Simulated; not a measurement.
# MnSe2 (model structure) sheet: optical absorption, part 2 of 2

Aim: how much light one layer of MnSe2 (model structure) absorbs, and at which energies. The structure is a model built here, which may or may not match a known phase.

DFT, PBE, plane-wave PAW, default files, scalar-relativistic, independent-particle optical response without local fields.

So far: Set-up; Relaxation.

### Step 3. Ground state and bands

First the ground state: is it a metal or has it a gap?

This step: DFT, PBE, plane-wave PAW, default files, scalar-relativistic, ground state.

The cell differs from the one that the last finished run ended in (c 29.433 → 17.880 Å).

Contents of input.yaml:

```yaml
crystal:
  lattice:
    - [3.4736629149, -2.8e-09, 0.0]
    - [1.7368314598, 3.0082803271, 0.0]
    - [0.0, 0.0, 17.88]
  atoms:
    - { symbol: Se, position: [0.0, 0.0, 0.5804779033] }
    - { symbol: Se, position: [0.6666666667, 0.6666666667, 0.4195220967] }
    - { symbol: Mn, position: [0.3333333333, 0.3333333333, 0.5], spin: 4.0 }
magnetization:
  spin_polarized: true
kpoints:
  mp_grid: { grid: [9, 9, 1] }
  band_path:
    path:
      - [0.0, 0.0, 0.0]
      - [0.0, -0.5, 0.0]
      - [0.33333333, -0.33333333, 0.0]
      - [0.0, 0.0, 0.0]
    npoints: 20
scf:
  occupations: { method: fermi_dirac, width: 0.05 }
  n_extra_bands: 9
hamiltonian:
  xc: pbe
  pseudopotentials: { kind: paw }
output:
  forces: true
  stress: true
  populations: true
  write_bands: true
  write_density: true
  write_potential: true
  elf: true
  volumetric_format: npy
```

Run with:

```console
$ dft run input.yaml --threads 4 --pin off --max-ram 8192MiB --backend cpu --events-out ev --progress --plain --runs-dir out
```

Numbers of over 12 decimals in the logs are rounded to 6 here.

The log of the run:

```text
[...]
Crystal: 3 atoms, lattice volume = 186.842 Å³
Basis set: ecut = 420 eV, 3641 PW (Γ), exchange–correlation on 48×48×240 points (8 copies of the dense FFT grid, shifted against one another)
Bands: 33, of which v1, the nominal top of the filled ones, is band 24 counted from 1 (23 counted from 0)
Symmetry: 12 space group operations
[...]
k-points: 12 of 81
[...]
Starting moments: Σ|m| = 4 μB on 1 of 3 sites
[...]
SCF iter  11: F=-14838.433990 eV  HF=-14838.433990 eV  |F-HF|=1.45e-9  |Δ(HF+E_count)|=   2.90e-9  Δρ=6.22e-7 (↑4.09e-7 ↓6.22e-7)  dr2=2.61e-9  dr2_m=5.76e-11  M=2.805 μB ∫|m|=3.215 μB  ethr=1.50e-10  ⟨swp⟩=14.6  Hψ=5492  notcnv=0
SCF 1 converged in 11 iterations: F = -14838.433990 eV  dr2 = 2.61e-9
[...]
WARN: The output density's exchange-correlation potential varies sharply where the density is thin. Do not read a vacuum level from v_tot or v_xc, or from such a field of the output density. On a cell that repeats whose density bears no net charge and no dipole along the vacuum's axis use v_es (v_loc + v_h of the components); under efield.dipole_correction with no amplitude use v_es + v_field, which holds any externa [...]
NSCF: frozen V_eff on 61 k-points
SCF converged after 11 iterations
Magnetization: 2.8053 μB (24.9027 up, 22.0973 down)
Absolute magnetization: 3.2065 μB (∫|ρ↑−ρ↓|, with the PAW one-centre terms)
[...]
Per-site moments (μB) at R_I (Å): [(-0.063618, 1.018188), (-0.063618, 1.018188), (2.795005, 1.018188)]
Free energy (F): -14838.433990 eV
[...]
Internal energy: -14838.428159 eV  (E = F + TS)
E sigma→0 (E₀):  -14838.431074 eV
Entropy (-TS):   -0.005831 eV (-1.944 meV/atom)
Fermi energy:    -0.050370 eV
[...]
--- Forces (eV/Å), atoms counted from 1 ---
  atom   1  Se     0.00000000     0.00000000    -0.00226027
  atom   2  Se    -0.00000000    -0.00000000     0.00226027
  atom   3  Mn     0.00000000     0.00000000     0.00000000
  max |Σ_I F_I| component: 3.61e-19 eV/Å
--- Stress (GPa, compression-positive) ---
        0.025252       0.000000      -0.000000
        0.000000       0.025252       0.000000
        0.000000       0.000000      -0.005595
  P = ⅓ Tr σ = 0.0150 GPa (0.150 kbar)
--- Band table (eV; the first three rows and the last of 24) ---
  k-point 0 ↑: bands = [... 20 lower, -2.7023, -2.0794, -1.5109, 0.2801, 0.2801, 1.9402, 1.9402, 4.2123, ... 5 higher]
  k-point 1 ↑: bands = [... 20 lower, -2.7848, -2.1885, -1.2686, -0.3507, 0.1343, 1.1841, 1.8098, 4.4962, ... 5 higher]
  k-point 2 ↑: bands = [... 20 lower, -2.9225, -2.4182, -1.1886, -1.1389, -0.3233, 0.4027, 1.6286, 5.0991, ... 5 higher]
  k-point 11 ↓: bands = [... 20 lower, -2.5326, -2.5326, 0.6631, 1.0102, 1.0102, 1.7782, 1.7782, 6.2685, ... 5 higher]
--- Löwdin populations: 3 sites ---
  site symbol       q [e]    m [muB]
     0     Se     16.2973    -0.0911
     1     Se     16.2973    -0.0911
     2     Mn     14.2099     2.9758
  spilling = 0.004157 (of n_electrons = 47.000000)
```

The job ended after 7.6 s (4 threads of Intel Xeon Platinum 8175M at 2.50GHz (Skylake/Cascade Lake), shared host; peak memory 0.71 GiB).

Read-outs, printed or worked out from the files:

```
free energy            : -14838.4340 eV
Fermi energy           : -0.05037 eV
magnetization          : 2.805 μB
absolute magnetization : 3.206 μB
site moments           : -0.06362, -0.06362, 2.795 μB
electrons              : 47
symmetry operations    : 12
gap on the path        : 0 eV
```

There are states at the Fermi level within the smearing, so the occupations stay smeared and the carriers get a Drude term.

Both spins together. Electronic bands along the path, in eV, zero at the Fermi level; # counts the bands kept:

```
  point    #12    #13    #14    #15    #16   #17   #18   #19
      Γ   0.10   0.10   0.28   0.28   0.33  0.33  0.66  1.99
halfway  -1.20  -1.19  -1.17  -0.42   0.10  0.48  1.06  1.20
      M  -2.23  -1.97  -1.64  -1.62  -0.14  0.84  1.14  1.25
halfway  -2.32  -2.25  -1.82  -1.56   0.45  0.74  0.92  1.09
      K  -2.48  -2.40  -1.64  -1.64   0.70  0.70  0.71  1.06
halfway  -1.56  -1.33  -1.22  -0.72   0.46  0.70  0.96  1.06
      Γ   0.10   0.10   0.28   0.28   0.33  0.33  0.66  1.99
```

Spin density in the ca plane at fractional y = 0.000, with atoms of Se within 0.2 Å of it.

Values in units of 1e-2 e/Å³, 5 rows by 16 columns, each cell a mean:
```
 0.0  0.0  0.0  0.0  0.0  0.0 -0.2  0.1 -1.4 -0.6 -0.2  0.0  0.0  0.0  0.0  0.0
 0.0  0.0  0.0  0.0  0.0  0.0 -0.5  1.9  3.2 -0.6 -0.1  0.0  0.0  0.0  0.0  0.0
 0.0  0.0  0.0  0.0  0.0  0.0 -0.6  2.9  7.1  0.0  0.0  0.0  0.0  0.0  0.0  0.0
 0.0  0.0  0.0  0.0  0.0  0.0 -0.4  1.3  1.5 -0.9 -0.1  0.0  0.0  0.0  0.0  0.0
 0.0  0.0  0.0  0.0  0.0  0.0 -0.2 -0.1 -2.0  0.0 -0.2  0.0  0.0  0.0  0.0  0.0
```
Atoms in or near the plane, at fractional coordinates: Se at (0.58, 0.00).

Electrostatic potential energy in the ca plane at fractional y = 0.000, with atoms of Se within 0.2 Å of it. With pseudopotentials it is smooth inside the atoms' cores, unlike the true potential.

Values in eV, 5 rows by 16 columns, each cell a mean:
```
  5   5   5   5   5   5   3   3  -6 -12  -1   5   5   5   5   5
  5   5   5   5   5   4   0  -1  -2  -3   4   5   5   5   5   5
  5   5   5   5   5   4  -4  -5  -3   2   4   5   5   5   5   5
  5   5   5   5   5   4   1   0  -3  -7   3   5   5   5   5   5
  5   5   5   5   5   5   4   3  -7 -10  -2   5   5   5   5   5
```
Atoms in or near the plane, at fractional coordinates: Se at (0.58, 0.00).

### Step 4. Spectrum

With the density converged, the vertical transitions are summed over the zone.

This step: DFT, PBE, plane-wave PAW, default files, scalar-relativistic, independent-particle optical response without local fields.

input.yaml, the sections that differ from step 3:

```yaml
kpoints:
  mp_grid: { grid: [12, 12, 1] }
scf:
  occupations: { method: fermi_dirac, width: 0.05 }
output:
  optics:
    e_range: [0, 15]
    de: 0.05
    sigma: 0.05
    drude_damping: 0.05
    nscf_kmesh: { grid: [21, 21, 1] }
    bands: { spectra_wanted_up_to: 15 }
# crystal, magnetization, hamiltonian: as in step 3
```

The log of the run:

```text
[...]
Crystal: 3 atoms, lattice volume = 186.842 Å³
Basis set: ecut = 420 eV, 3641 PW (Γ)
Bands: 31, of which v1, the nominal top of the filled ones, is band 24 counted from 1 (23 counted from 0)
Symmetry: 12 space group operations
[...]
k-points: 19 of 144
[...]
Starting moments: Σ|m| = 4 μB on 1 of 3 sites
[...]
SCF iter  13: F=-14838.428889 eV  HF=-14838.428889 eV  |F-HF|=1.82e-12  |Δ(HF+E_count)|=  7.28e-11  Δρ=2.34e-8 (↑2.00e-8 ↓2.34e-8)  dr2=2.69e-12  dr2_m=1.55e-13  M=2.819 μB ∫|m|=3.221 μB  ethr=1.00e-12  ⟨swp⟩=7.0  Hψ=3843  notcnv=0
SCF 1 converged in 13 iterations: F = -14838.428889 eV  dr2 = 2.69e-12
[...]
WARN: output.optics: on 11 of the rows wanted, those up to 15.000 eV, the energy-loss function is not bounded in the bands left out, and is left empty along some axis. In full: what the bands over the 71 summed would add to eps1, eps2 and the energy-loss function is held between a lower and an upper bound (8 Lanczos steps). eps1, eps2 and their loss function (loss_summed_bands) are given on every row as the summed ba [...]
SCF converged after 13 iterations
Magnetization: 2.8194 μB (24.9097 up, 22.0903 down)
Absolute magnetization: 3.2126 μB (∫|ρ↑−ρ↓|, with the PAW one-centre terms)
[...]
Per-site moments (μB) at R_I (Å): [(-0.062244, 1.018188), (-0.062244, 1.018188), (2.803377, 1.018188)]
Free energy (F): -14838.428889 eV
[...]
Internal energy: -14838.419539 eV  (E = F + TS)
E sigma→0 (E₀):  -14838.424214 eV
Entropy (-TS):   -0.009350 eV (-3.117 meV/atom)
Fermi energy:    -0.043622 eV
[...]
--- Band table (eV; the first three rows and the last of 38) ---
  k-point 0 ↑: bands = [... 20 lower, -2.7147, -2.0912, -1.5096, 0.2825, 0.2825, 1.9385, 1.9385, 4.2142, ... 3 higher]
  k-point 1 ↑: bands = [... 20 lower, -2.7631, -2.1516, -1.3604, -0.1131, 0.2015, 1.4624, 1.8583, 4.3844, ... 3 higher]
  k-point 2 ↑: bands = [... 20 lower, -2.8736, -2.3212, -1.1129, -0.8086, -0.0573, 0.6494, 1.7065, 4.7777, ... 3 higher]
  k-point 18 ↓: bands = [... 20 lower, -2.5317, -2.5317, 0.6613, 1.0080, 1.0080, 1.7761, 1.7761, 6.2698, ... 3 higher]
```

It took 63 s on 4 threads; peak memory 2.1 GiB.

This step gave:

```
magnetization                                       : 2.819 μB
absolute magnetization                              : 3.213 μB
site moments                                        : -0.06224, -0.06224, 2.803 μB
strongest absorbance peak                           : 2.894 eV
peak absorbance                                     : 14.99 %
bands summed                                        : 71
spectra valid up to                                 : 22.25 eV
program's estimate of the k-sum error in Im epsilon : 0.38 %
electrons in the f-sum                              : 18.41
```

The absorbance of the free sheet, E ∥ x or y has structure finer than the step of the table below, so its rows give means over 0.5 eV, whole bins alone (the curve runs from 0.3 to 15 eV). Peaks (eV: height): 1.45: 12.1, 2.90: 15.0, 3.85: 11.4, 8.60: 11.5, 9.15: 12.2, 9.65: 14.6, 11.65: 11.5.

The absorbance of the free sheet, E ∥ x or y by photon energy; means over each step:

```
photon energy (eV)  absorbance of the free sheet, E ∥ x or y (%)
               1.0                                          5.76
               1.5                                          9.91
               2.0                                          7.95
               2.5                                          8.72
               3.0                                          13.1
               3.5                                          9.65
               4.0                                          8.54
               4.5                                          6.96
               5.0                                          6.14
               5.5                                          4.39
               6.0                                          4.89
               6.5                                          6.00
               7.0                                          8.15
               7.5                                          7.24
               8.0                                          8.56
               8.5                                          9.35
               9.0                                          10.9
               9.5                                          13.0
              10.0                                          12.8
              10.5                                          11.8
              11.0                                          10.3
              11.5                                          10.1
              12.0                                          10.1
              12.5                                          7.39
              13.0                                          6.62
              13.5                                          6.72
              14.0                                          6.26
              14.5                                          5.72
```

The Im polarisability per area, E ∥ x or y has structure finer than the step of the table below, so its rows give means over 0.5 eV, whole bins alone (the curve runs from 0.3 to 15 eV). Peaks (eV: height): 0.70: 15.2, 1.45: 15.0, 2.90: 9.61.

Table of Im polarisability per area, E ∥ x or y by photon energy; means over each step:

```
photon energy (eV)  Im polarisability per area, E ∥ x or y (Å)
               1.0                                        9.80
               1.5                                        11.7
               2.0                                        6.85
               2.5                                        6.05
               3.0                                        8.00
               3.5                                        4.84
               4.0                                        3.72
               4.5                                        2.63
               5.0                                        2.06
               5.5                                        1.32
               6.0                                        1.35
               6.5                                        1.54
               7.0                                        2.00
               7.5                                        1.64
               8.0                                        1.84
               8.5                                        1.91
               9.0                                        2.15
               9.5                                        2.48
              10.0                                        2.31
              10.5                                        2.02
              11.0                                        1.64
              11.5                                        1.53
              12.0                                        1.48
              12.5                                        1.01
              13.0                                       0.859
              13.5                                       0.841
              14.0                                       0.752
              14.5                                       0.660
```

The Re polarisability per area, E ∥ x or y by photon energy:

photon energy (eV), Re polarisability per area, E ∥ x or y (Å) and a bar from the least value:
```
      0.5       -3.8 
      1.0        2.5 ##############################
      1.5        0.4 ####################
      2.0        0.2 ###################
      2.5        0.8 ######################
      3.0       -1.6 ##########
      3.5       -2.1 ########
      4.0       -2.4 #######
      4.5       -1.7 ##########
      5.0       -1.1 #############
      5.5       -1.0 #############
      6.0       -0.2 #################
      6.5        0.2 ###################
      7.0       -0.1 ##################
      7.5        0.0 ##################
      8.0        0.1 ###################
      8.5        0.6 #####################
      9.0        0.3 ###################
      9.5        0.0 ##################
     10.0       -0.7 ###############
     10.5       -1.1 #############
     11.0       -1.0 #############
     11.5       -0.9 ##############
     12.0       -1.2 ############
     12.5       -1.3 ############
     13.0       -1.1 #############
     13.5       -1.0 #############
     14.0       -1.0 #############
     14.5       -1.0 #############
     15.0       -0.9 ##############
```

### Step 5. Outcome

| Quantity | Value |
| --- | --- |
| gap on the path | 0 eV |
| strongest absorbance peak | 2.89 eV |
| peak absorbance | 15.0 % |

What this shows: At this level (PBE, independent particles) the MnSe2 sheet is metallic or nearly so and absorbs 9.7 % of green light at normal incidence. In the base run the highest peak of the absorbance, the carriers’ rise at the lowest energies apart, is 15.0 % of normally incident light, at 2.89 eV (E ∥ x, up to 15 eV). The carriers' damping of 0.05 eV is typed, not computed; it shapes the response at the lowest energies. The magnetic state comes from one start and need not be the lowest. In the base run the cell is 17.9 Å high, and the in-plane polarisability is (ε − 1) times that height over 4π; a run in another cell uses its own height. The Fermi-Dirac width of 0.05 eV acts as an electron temperature of 580 K in the carriers' term.

[Logs are printed without paths, hosts, clocks, repeated set-up lines and the standing remarks that a program may print on its own settings, such as how far it seeks lower states.]

[Hosts, paths, dates, database ids (printed as entryN), source tags and the programs' standing remarks are cut or masked in the printed files.]
